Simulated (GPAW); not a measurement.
**TiB: what the settings do to the optical spectrum**

Aim: to see which settings the spectrum of TiB depends on, and what each costs. The cell comes from an older database entry, whose edges can differ from later determinations, mostly by under a per cent.

Program: GPAW 26.7.0. Level of theory: DFT, PBE, plane-wave PAW (GPAW data sets), scalar-relativistic, RPA, optical limit. Results are calculated unless marked as measured.

The database entry behind the starting cell is an old determination (1949), so it need not match the best structure at ambient conditions.

## Step 1: Starting point

Symmetry: F-43m, No. 216, cubic system. The conventional cell has a = 4.202 Å, b = 4.202 Å, c = 4.202 Å, α = 90.00°, β = 90.00°, γ = 90.00°. Nearest to Ti lie 4 B at 1.82 Å. B has 4 Ti at 1.82 Å nearest. Farther neighbours are not listed.

Coordinates:

```
Ti B
1.0
     0.00000    2.10100    2.10100
     2.10100    0.00000    2.10100
     2.10100    2.10100    0.00000
Ti B
1 1
Direct
  0.75000 0.75000 0.75000
  0.00000 0.00000 0.00000
```

## Step 2: Ground state

First the ground state: is it a metal or has it a gap?

This step: DFT, PBE, plane-wave PAW (GPAW data sets), scalar-relativistic, ground state (GPAW 26.7.0).

gs.py

```python
from ase import Atoms
from ase.dft.bandgap import bandgap
from gpaw import GPAW, PW, FermiDirac

atoms = Atoms(['Ti', 'B'],
              cell=[[0.000000000000, 2.101000000000, 2.101000000000],
                    [2.101000000000, 0.000000000000, 2.101000000000],
                    [2.101000000000, 2.101000000000, 0.000000000000]],
              scaled_positions=[[0.750000000000, 0.750000000000, 0.750000000000],
                                [0.000000000000, 0.000000000000, 0.000000000000]],
              pbc=[True, True, True])
atoms.calc = GPAW(mode=PW(400), xc='PBE', kpts={'size': (9, 9, 9), 'gamma': True},
                  occupations=FermiDirac(0.05), maxiter=150, txt='gs.txt')
print('energy (eV)', atoms.get_potential_energy())
print('Fermi level (eV)', atoms.calc.get_fermi_level())
print('valence electrons', atoms.calc.get_number_of_electrons())
print('gap (eV)', bandgap(atoms.calc, output=None)[0])
print('direct gap (eV)', bandgap(atoms.calc, direct=True, output=None)[0])
atoms.calc.write('gs.gpw')
```

Command:

```
$ OMP_NUM_THREADS=1 python gs.py
```

Numbers of over 12 decimals in the logs are rounded to 6 here.

The log of the run:

```text
__  _  _
 | _ |_)|_||  |
 |__||  | ||/\| - 26.7.0

Versions:
  Python: 3.12.14
  ASE:    3.29.0
  Numpy:  2.5.5
  Scipy:  1.18.1
  Libxc:  7.0.0

Input parameters:
  mode=PW(ecut=400.0),
  kpts=MonkhorstPack(size=(9, 9, 9), gamma=True),
  maxiter=150,
  occupations=Occupations(name='fermi-dirac', width=0.05, fixmagmom=False),
  xc=XC(name='PBE')

Diagonalizing LCAO Hamiltonian
Converting LCAO to pw mode

[...]
| band index |      eig [eV] | occ [0-2] |
|          0 |       -44.280 |     2.000 |
|          1 |       -20.426 |     2.000 |
|          2 |       -20.426 |     2.000 |
[...]
|         11 |        23.282 |     0.000 |
|         12 |        23.282 |     0.000 |

No gap
No difference between direct/indirect transitions

--- standard output ---
energy (eV) -8.722686
Fermi level (eV) 10.553724
valence electrons 15.0
gap (eV) 0.0
direct gap (eV) 0.0
[key lines of the parts left out:]
Converged in 9 steps
Free energy:      -8.726656
dipole moment: (-2.254442, -2.254442, -2.254442)  # |e|*Ang
```

Run time: 4.9 s. Hardware: 1 thread of Intel Xeon Platinum 8375C at 2.90GHz (Ice Lake), shared host; peak memory 0.13 GiB.

This step gave:

| Property | Result |
| --- | --- |
| energy | -8.723 eV |
| Fermi energy | 10.55 eV |
| electrons | 15 |

There are states at the Fermi level within the smearing, so the occupations stay smeared and the carriers get a Drude term.

## Step 3: Bands for the response

The response needs many more empty bands than the density does.

This step: DFT, PBE, plane-wave PAW (GPAW data sets), scalar-relativistic, bands at fixed density (GPAW 26.7.0).

nscf.py

```python
from ase.dft.bandgap import bandgap
from gpaw import GPAW, FermiDirac

calc = GPAW('gs.gpw').fixed_density(kpts={'size': (24, 24, 24), 'gamma': True}, nbands=26, convergence={'bands': 20},
                                    occupations=FermiDirac(0.05), txt='nscf.txt')
print('gap (eV)', bandgap(calc, output=None)[0])
print('direct gap (eV)', bandgap(calc, direct=True, output=None)[0])
print('top band over the Fermi level (eV)', min(calc.get_eigenvalues(kpt=k)[19] for k in range(len(calc.get_ibz_k_points()))) - calc.get_fermi_level())
calc.write('full.gpw', mode='all')
```

Command:

```
$ OMP_NUM_THREADS=1 python nscf.py
```

The log of the run:

```text
Diagonalizing LCAO Hamiltonian
Converting LCAO to pw mode
convergence criteria:
- Maximum integral of absolute [eigenst]ate change: 4e-08 eV^2 / valence electron
maximum number of iterations: 150

SCF iterations
|iter     |      energy | eigst |  dens |
|iter:   1||             | +2.14 |       |
|iter:   2||             | -0.18 |       |
|iter:   3||             | -2.09 |       |
|iter:   4||             | -3.98 |       |
|iter:   5||             | -5.95 |       |
|iter:   6||             | -7.56c|       |
SCF steps: 6
  __  _  _
 | _ |_)|_||  |
 |__||  | ||/\| - 26.7.0

Versions:
  Python: 3.12.14
  ASE:    3.29.0
  Numpy:  2.5.5
  Scipy:  1.18.1
  Libxc:  7.0.0

Input parameters:
  mode=PW(ecut=400.0),
  convergence={'bands': 20},
  gpts=array([14, 14, 14]),
  kpts=MonkhorstPack(size=(24, 24, 24), gamma=True),
  maxiter=150,
  nbands=26,
  occupations=Occupations(name='fermi-dirac', width=0.05, fixmagmom=False),
  parallel={},
  xc=XC(name='PBE')

--- standard output ---
gap (eV) 0.0
direct gap (eV) 0.0
top band over the Fermi level (eV) 25.300245
```

Wall time 40 s (1 thread); peak memory 0.23 GiB.

## Step 4: Dielectric function, RPA

Transitions between filled and empty bands, summed over the zone, give the optical response, so mesh, band count and broadening shape it.

The induced potential is part of this response.

This step: DFT, PBE, plane-wave PAW (GPAW data sets), scalar-relativistic, RPA, optical limit (GPAW 26.7.0).

df.py

```python
from gpaw.response.df import DielectricFunction

df = DielectricFunction('full.gpw', frequencies={'type': 'nonlinear', 'domega0': 0.03, 'omega2': 8},
                        ecut=50,
                        eta=0.1,
                        nbands=20,
                        rate=0.2,
                        txt='df.txt')
for direction in ['x']:
    df.get_dielectric_function(xc='RPA', direction=direction, filename=f'df_{direction}.csv')
```

Command:

```
$ OMP_NUM_THREADS=1 python df.py
```

The log of the run:

```text
Using integrator: PointIntegrator
NonLinearFrequencyDescriptor(from 0.000 to 88.070 eV, 529 points)
Nonperiodic BCs:  [False False False]
Using integrator: PointIntegrator
NonLinearFrequencyDescriptor(from 0.000 to 88.070 eV, 529 points)
Nonperiodic BCs:  [False False False]
Using integrator: PointIntegrator

Calculating chi0 body with:
    Ground state adapter containing:
    Number of spins: 1
    Number of kpoints: 13824
    Number of irreducible kpoints: 413
    Number of completely occupied states: 6
    Number of partially occupied states: 8

[...]
Integral kind: spectral function wings

Calculating drude chi0 with:
    Number of frequency points:529
    Plasma frequency decay rate: 0.2 eV

    Ground state adapter containing:
    Number of spins: 1
    Number of kpoints: 13824
    Number of irreducible kpoints: 413
    Number of completely occupied states: 6
    Number of partially occupied states: 8

Symmetries of q_c:
    Direct symmetries (Uq -> q): 24
    Indirect symmetries (TUq -> q): 24
In total 48 allowed symmetries.

413 groups of equivalent kpoints. 97.012442% reduction.

Integral kind: intraband
Plasma frequency:
[[6.4-0.j 0. -0.j 0. +0.j]
 [0. -0.j 6.4-0.j 0. +0.j]
 [0. +0.j 0. +0.j 6.4-0.j]]
```

Elapsed: 11 s, on 1 thread; peak memory 0.24 GiB.

This step gave:

- main peak of the optical conductivity above 1 eV, first axis: 6.131 eV

The Im ε, E ∥ x has structure finer than the step of the table below, so its rows give means over 0.5 eV, whole bins alone (the curve runs from 0.619 to 19.9 eV). Peaks (eV: height): 3.26: 12.2, 4.93: 10.9, 8.39: 5.52, 14.22: 2.92.

Table of Im ε, E ∥ x by photon energy; means over each step:

| photon energy (eV) | Im ε, E ∥ x |
| --- | --- |
| 1.0 | 49.3 |
| 1.5 | 21.9 |
| 2.0 | 13.7 |
| 2.5 | 10.7 |
| 3.0 | 11.3 |
| 3.5 | 10.2 |
| 4.0 | 8.54 |
| 4.5 | 8.45 |
| 5.0 | 10.4 |
| 5.5 | 9.73 |
| 6.0 | 9.06 |
| 6.5 | 7.10 |
| 7.0 | 6.27 |
| 7.5 | 4.05 |
| 8.0 | 3.91 |
| 8.5 | 5.21 |
| 9.0 | 4.12 |
| 9.5 | 3.25 |
| 10.0 | 2.68 |
| 10.5 | 2.37 |
| 11.0 | 2.19 |
| 11.5 | 1.87 |
| 12.0 | 1.42 |
| 12.5 | 1.21 |
| 13.0 | 1.08 |
| 13.5 | 1.43 |
| 14.0 | 2.60 |
| 14.5 | 2.35 |
| 15.0 | 2.13 |
| 15.5 | 2.24 |
| 16.0 | 1.43 |
| 16.5 | 1.11 |
| 17.0 | 1.09 |
| 17.5 | 0.881 |
| 18.0 | 0.759 |
| 18.5 | 0.747 |
| 19.0 | 0.630 |
| 19.5 | 0.502 |

## Step 5: Local-field cutoff, 100 eV

The size of the dielectric matrix is changed.

df.py, as its differences from that of step 4:

```diff
@@ -3,3 +3,3 @@
 df = DielectricFunction('full.gpw', frequencies={'type': 'nonlinear', 'domega0': 0.03, 'omega2': 8},
-                        ecut=50,
+                        ecut=100,
                         eta=0.1,
```

Command:

```
$ OMP_NUM_THREADS=1 python df.py
```

The log of the run:

```text
Using integrator: PointIntegrator
NonLinearFrequencyDescriptor(from 0.000 to 88.070 eV, 529 points)
Nonperiodic BCs:  [False False False]
Using integrator: PointIntegrator
NonLinearFrequencyDescriptor(from 0.000 to 88.070 eV, 529 points)
Nonperiodic BCs:  [False False False]
Using integrator: PointIntegrator

Calculating chi0 body with:
    Ground state adapter containing:
    Number of spins: 1
    Number of kpoints: 13824
    Number of irreducible kpoints: 413
    Number of completely occupied states: 6
    Number of partially occupied states: 8

[...]
Integral kind: spectral function wings

Calculating drude chi0 with:
    Number of frequency points:529
    Plasma frequency decay rate: 0.2 eV

    Ground state adapter containing:
    Number of spins: 1
    Number of kpoints: 13824
    Number of irreducible kpoints: 413
    Number of completely occupied states: 6
    Number of partially occupied states: 8

Symmetries of q_c:
    Direct symmetries (Uq -> q): 24
    Indirect symmetries (TUq -> q): 24
In total 48 allowed symmetries.

413 groups of equivalent kpoints. 97.012442% reduction.

Integral kind: intraband
Plasma frequency:
[[6.4-0.j 0. -0.j 0. +0.j]
 [0. -0.j 6.4-0.j 0. +0.j]
 [0. +0.j 0. +0.j 6.4-0.j]]
```

Wall time 14 s (1 thread); peak memory 0.3 GiB.

This step gave:

```
main peak of the optical conductivity above 1 eV, first axis : 6.185 eV
```

The Im ε has structure finer than the step of the table below, so its rows give means over 1 eV, whole bins alone (the curve runs from 0.619 to 19.9 eV). Peaks (eV: height): base run 3.3: 12.2, 4.9: 10.9, 8.4: 5.52, 14.2: 2.92; local-field cutoff, 100 eV 3.3: 11.7, 4.9: 9.93, 8.5: 5.28, 14.2: 2.80.

The runs together. Im ε against photon energy; means over each step:

| photon energy (eV) | base run | local-field cutoff, 100 eV |
| --- | --- | --- |
| 2 | 14.1 | 14.2 |
| 3 | 11.2 | 10.8 |
| 4 | 8.69 | 8.20 |
| 5 | 9.79 | 8.96 |
| 6 | 8.82 | 8.28 |
| 7 | 5.93 | 5.95 |
| 8 | 4.21 | 4.02 |
| 9 | 4.20 | 4.32 |
| 10 | 2.72 | 2.92 |
| 11 | 2.15 | 2.35 |
| 12 | 1.45 | 1.59 |
| 13 | 1.12 | 1.19 |
| 14 | 2.36 | 2.26 |
| 15 | 2.20 | 2.13 |
| 16 | 1.54 | 1.56 |
| 17 | 1.05 | 1.04 |
| 18 | 0.775 | 0.774 |
| 19 | 0.629 | 0.643 |

The conductivity's main peak above 1 eV goes from 6.13 to 6.19 eV, at about the same cost with the bands' step included (this step alone took 14 s, against 11 s).

## Step 6: Tetrahedron sum

Another way to do the sum over the zone.

df.py, as its differences from that of step 5:

```diff
@@ -3,5 +3,6 @@
 df = DielectricFunction('full.gpw', frequencies={'type': 'nonlinear', 'domega0': 0.03, 'omega2': 8},
-                        ecut=100,
+                        ecut=50,
                         eta=0.1,
                         nbands=20,
+                        integrationmode='tetrahedron integration',
                         rate=0.2,
```

Command:

```
$ OMP_NUM_THREADS=1 python df.py
```

The log of the run:

```text
Using integrator: TetrahedronIntegrator
NonLinearFrequencyDescriptor(from 0.000 to 88.070 eV, 529 points)
Nonperiodic BCs:  [False False False]
Using integrator: TetrahedronIntegrator
NonLinearFrequencyDescriptor(from 0.000 to 88.070 eV, 529 points)
Nonperiodic BCs:  [False False False]
Using integrator: TetrahedronIntegrator

Calculating chi0 body with:
    Ground state adapter containing:
    Number of spins: 1
    Number of kpoints: 13824
    Number of irreducible kpoints: 413
    Number of completely occupied states: 6
    Number of partially occupied states: 8

[...]
In total 48 allowed symmetries.

413 groups of equivalent kpoints. 97.012442% reduction.

Calculating drude chi0 with:
    Number of frequency points:529
    Plasma frequency decay rate: 0.2 eV

    Ground state adapter containing:
    Number of spins: 1
    Number of kpoints: 13824
    Number of irreducible kpoints: 413
    Number of completely occupied states: 6
    Number of partially occupied states: 8

Symmetries of q_c:
    Direct symmetries (Uq -> q): 24
    Indirect symmetries (TUq -> q): 24
In total 48 allowed symmetries.

413 groups of equivalent kpoints. 97.012442% reduction.

Plasma frequency:
[[6.83+0.j 0.  +0.j 0.  -0.j]
 [0.  -0.j 6.83+0.j 0.  +0.j]
 [0.  +0.j 0.  +0.j 6.83+0.j]]
```

The job ended after 19 s (1 thread; peak memory 0.25 GiB).

This step gave:

- main peak of the optical conductivity above 1 eV, first axis: 5.666 eV

The tetrahedron sum gives smoother curves; where it departs from the point sum, at least one of the two isn't converged on this mesh.

The Im ε has structure finer than the step of the table below, so its rows give means over 0.5 eV, whole bins alone (the curve runs from 0.619 to 19.9 eV). Peaks (eV: height): base run 3.26: 12.2, 4.93: 10.9, 8.39: 5.52, 14.22: 2.92; tetrahedron sum 4.93: 10.9, 8.39: 5.51, 14.13: 2.94.

The runs together. Im ε against photon energy; means over each step:

| photon energy (eV) | base run | tetrahedron sum |
| --- | --- | --- |
| 1.0 | 49.3 | 59.8 |
| 1.5 | 21.9 | 25.3 |
| 2.0 | 13.7 | 14.0 |
| 2.5 | 10.7 | 11.0 |
| 3.0 | 11.3 | 11.6 |
| 3.5 | 10.2 | 10.5 |
| 4.0 | 8.54 | 8.80 |
| 4.5 | 8.45 | 8.41 |
| 5.0 | 10.4 | 10.4 |
| 5.5 | 9.73 | 9.88 |
| 6.0 | 9.06 | 8.87 |
| 6.5 | 7.10 | 7.04 |
| 7.0 | 6.27 | 6.38 |
| 7.5 | 4.05 | 4.10 |
| 8.0 | 3.91 | 3.79 |
| 8.5 | 5.21 | 5.19 |
| 9.0 | 4.12 | 4.21 |
| 9.5 | 3.25 | 3.29 |
| 10.0 | 2.68 | 2.65 |
| 10.5 | 2.37 | 2.38 |
| 11.0 | 2.19 | 2.20 |
| 11.5 | 1.87 | 1.90 |
| 12.0 | 1.42 | 1.43 |
| 12.5 | 1.21 | 1.21 |
| 13.0 | 1.08 | 1.08 |
| 13.5 | 1.43 | 1.39 |
| 14.0 | 2.60 | 2.59 |
| 14.5 | 2.35 | 2.35 |
| 15.0 | 2.13 | 2.12 |
| 15.5 | 2.24 | 2.29 |
| 16.0 | 1.43 | 1.42 |
| 16.5 | 1.11 | 1.09 |
| 17.0 | 1.09 | 1.08 |
| 17.5 | 0.881 | 0.890 |
| 18.0 | 0.759 | 0.759 |
| 18.5 | 0.747 | 0.753 |
| 19.0 | 0.630 | 0.631 |
| 19.5 | 0.502 | 0.499 |

The conductivity's main peak above 1 eV goes from 6.13 to 5.67 eV, at about the same cost with the bands' step included (this step alone took 19 s, against 11 s).

## Step 7: Another setting tried

In this try the input is made faulty on purpose, to show what that does.

df.py, as its differences from that of step 6:

```diff
@@ -6,4 +6,4 @@
                         nbands=20,
-                        integrationmode='tetrahedron integration',
                         rate=0.2,
+                        intraband=False,
                         txt='df.txt')
```

Command:

```
$ OMP_NUM_THREADS=1 python df.py
```

The log of the run:

```text
Using integrator: PointIntegrator
NonLinearFrequencyDescriptor(from 0.000 to 88.070 eV, 529 points)
Nonperiodic BCs:  [False False False]
Using integrator: PointIntegrator
NonLinearFrequencyDescriptor(from 0.000 to 88.070 eV, 529 points)
Nonperiodic BCs:  [False False False]

Calculating chi0 body with:
    Ground state adapter containing:
    Number of spins: 1
    Number of kpoints: 13824
    Number of irreducible kpoints: 413
    Number of completely occupied states: 6
    Number of partially occupied states: 8

    Linear response parametrization:
    q_c: [0.0, 0.0, 0.0]
    Number of frequency points: 529
    Planewave cutoff: 50.0
    Number of bands: 20
    Number of planewaves: 15
    Broadening (eta): 0.1

Integrating chi0 body.

Symmetries of q_c:
    Direct symmetries (Uq -> q): 24
    Indirect symmetries (TUq -> q): 24
In total 48 allowed symmetries.

413 groups of equivalent kpoints. 97.012442% reduction.

Integral kind: spectral function

Calculating chi0 optical extensions with:
    Ground state adapter containing:
    Number of spins: 1
    Number of kpoints: 13824
    Number of irreducible kpoints: 413
    Number of completely occupied states: 6
    Number of partially occupied states: 8

    Linear response parametrization:
    Number of frequency points: 529
    Planewave cutoff: 50.0
    Number of bands: 20
    Number of planewaves: 15
    Broadening (eta): 0.1
Integrating chi0 head and wings.

Symmetries of q_c:
    Direct symmetries (Uq -> q): 24
    Indirect symmetries (TUq -> q): 24
In total 48 allowed symmetries.

413 groups of equivalent kpoints. 97.012442% reduction.

Integral kind: spectral function wings
```

Run time: 11 s. Hardware: 1 thread; peak memory 0.24 GiB.

The run finished. A setting was moved off its sound value on purpose, so it serves as a test and not as the result.

The fault put into the input: the carriers' term left out of a metal.

The base run's input doesn't have this fault.

The conductivity's main peak above 1 eV stays at 6.13 eV, at about the same cost with the bands' step included (this step alone took 11 s, against 11 s).

The Im ε has structure finer than the step of the table below, so its rows give means over 1 eV, whole bins alone (the curve runs from 0.619 to 19.9 eV). Peaks (eV: height): sound run 3.3: 12.2, 4.9: 10.9, 8.4: 5.52, 14.2: 2.92; this run 0.8: 40.9.

The runs together. The Im ε by photon energy; means over each step:

| photon energy (eV) | sound run | this run |
| --- | --- | --- |
| 2 | 14.1 | 11.9 |
| 3 | 11.2 | 10.5 |
| 4 | 8.69 | 8.43 |
| 5 | 9.79 | 9.65 |
| 6 | 8.82 | 8.74 |
| 7 | 5.93 | 5.88 |
| 8 | 4.21 | 4.17 |
| 9 | 4.20 | 4.17 |
| 10 | 2.72 | 2.70 |
| 11 | 2.15 | 2.14 |
| 12 | 1.45 | 1.44 |
| 13 | 1.12 | 1.11 |
| 14 | 2.36 | 2.35 |
| 15 | 2.20 | 2.20 |
| 16 | 1.54 | 1.53 |
| 17 | 1.05 | 1.04 |
| 18 | 0.775 | 0.773 |
| 19 | 0.629 | 0.627 |

(Part 1 of 2 ends here.)

[Machine, clock and banner lines and Python warnings are left out of the logs.]

[Logs are printed without paths, hosts, clocks, repeated set-up lines and the standing remarks that a program may print on its own settings, such as how far it seeks lower states.]

[Hosts, paths, dates, database ids (printed as entryN), source tags and the programs' standing remarks are cut or masked in the printed files.]
